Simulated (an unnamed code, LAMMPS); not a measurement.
## Amorphous SiO1.7 (154 atoms): a reference run and its variants

Density of this cell: 2.22 g/cm³. The cell holds 154 atoms: 57 Si and 97 O. Its edges and angles: a = 13.312 Å, b = 13.312 Å, c = 13.312 Å, α = 90.0°, β = 90.0°, γ = 90.0°. 154 atoms (57 Si, 97 O) placed at random at 2.22 g/cm³, melted at 5000 K for 10 ps at fixed volume with the Tersoff Si-O potential (Munetoh et al., Comput. Mater. Sci. 39, 334 (2007)). Quenched from 5000 K to 100 K at 10 K/ps and fixed volume, held 5 ps.

Geometry: as built.

Reference run: Kohn-Sham DFT, PBE, PAW (set soft_2), plane waves (unnamed code), cutoff 420 eV, Γ point, fermi-dirac smearing of 0.05 eV.

| Property | Result |
| --- | --- |
| r.m.s. force component | 1.283 eV/Å |
| pressure | 1.743 GPa |
| spacing of highest filled and lowest empty level | 0.0766 eV |
| SCF cycles | 17 |
| time | 56 s on 4 threads of Intel Xeon Platinum 8259CL at 2.50GHz (Skylake/Cascade Lake), shared host |

Q: Estimate how much each variant changes the results, and its time and memory.
- functional r2SCAN (500 eV)
- support functions medium
- functional RPBE
- cutoff 250 eV
- cutoff 500 eV
- functional LDA

Each row is set against the plane-wave reference (Kohn-Sham DFT, PBE, PAW (set soft_2), plane waves; r.m.s. force component 1.28 eV/Å). Energies are set beside the reference only for runs with its functional, potentials and electron count. The program adds a Pulay correction for the finite basis to its stress, so pressure follows the cutoff otherwise than in a code without one. Times are for 4 threads of Intel Xeon Platinum 8259CL at 2.50GHz (Skylake/Cascade Lake), shared host. The reference's time includes grids, which some other runs skip.

| run | Δ force, r.m.s. (meV/Å) | share of r.m.s. force (%) | Δ energy (meV/atom) | Δ pressure (GPa) | cycles | time | host memory (GiB) |
| --- | --- | --- | --- | --- | --- | --- | --- |
| reference | - | - | - | - | 17 | 56 s | 3.6 |
| functional r2SCAN (500 eV) | 168 | 13.1 | - | -4.74 | 18 | 2.3 min | 6.8 |
| support functions medium | 0.641 | 0.05 | -4.61 | 0.002 | 14 | 5 min | 7.5 |
| functional RPBE | 67.7 | 5.28 | - | 2.58 | 18 | 55 s | 3.6 |
| cutoff 250 eV | 103 | 8.05 | 1162 | 1.72 | 16 | 31 s | 2.1 |
| cutoff 500 eV | 0.681 | 0.0531 | -2.99 | 0.0125 | 17 | 69 s | 4.5 |
| functional LDA | 159 | 12.4 | - | -5.82 | 18 | 53 s | 3.4 |

Among the changes of functional, dispersion, potentials or spin set against this reference, functional r2SCAN (500 eV) moves the forces most, by 168 meV/Å r.m.s. (13 %). Among numerical settings the force difference runs from 0.64 meV/Å (support functions medium) to 103 meV/Å (cutoff 250 eV). At 154 atoms the run with support functions medium takes roughly 5.4 times the time of plane waves (whose run also made extra analyses, so the like-for-like ratio is larger), in 14 SCF cycles against 17. In energy the support functions at preset levels lie below plane waves at 420 eV. Their grid holds more waves than that cutoff, so part of the difference is likely the reference's own basis error. 

[Hosts, paths, dates, database ids (printed as entryN), source tags and the programs' standing remarks are cut or masked in the printed files.]
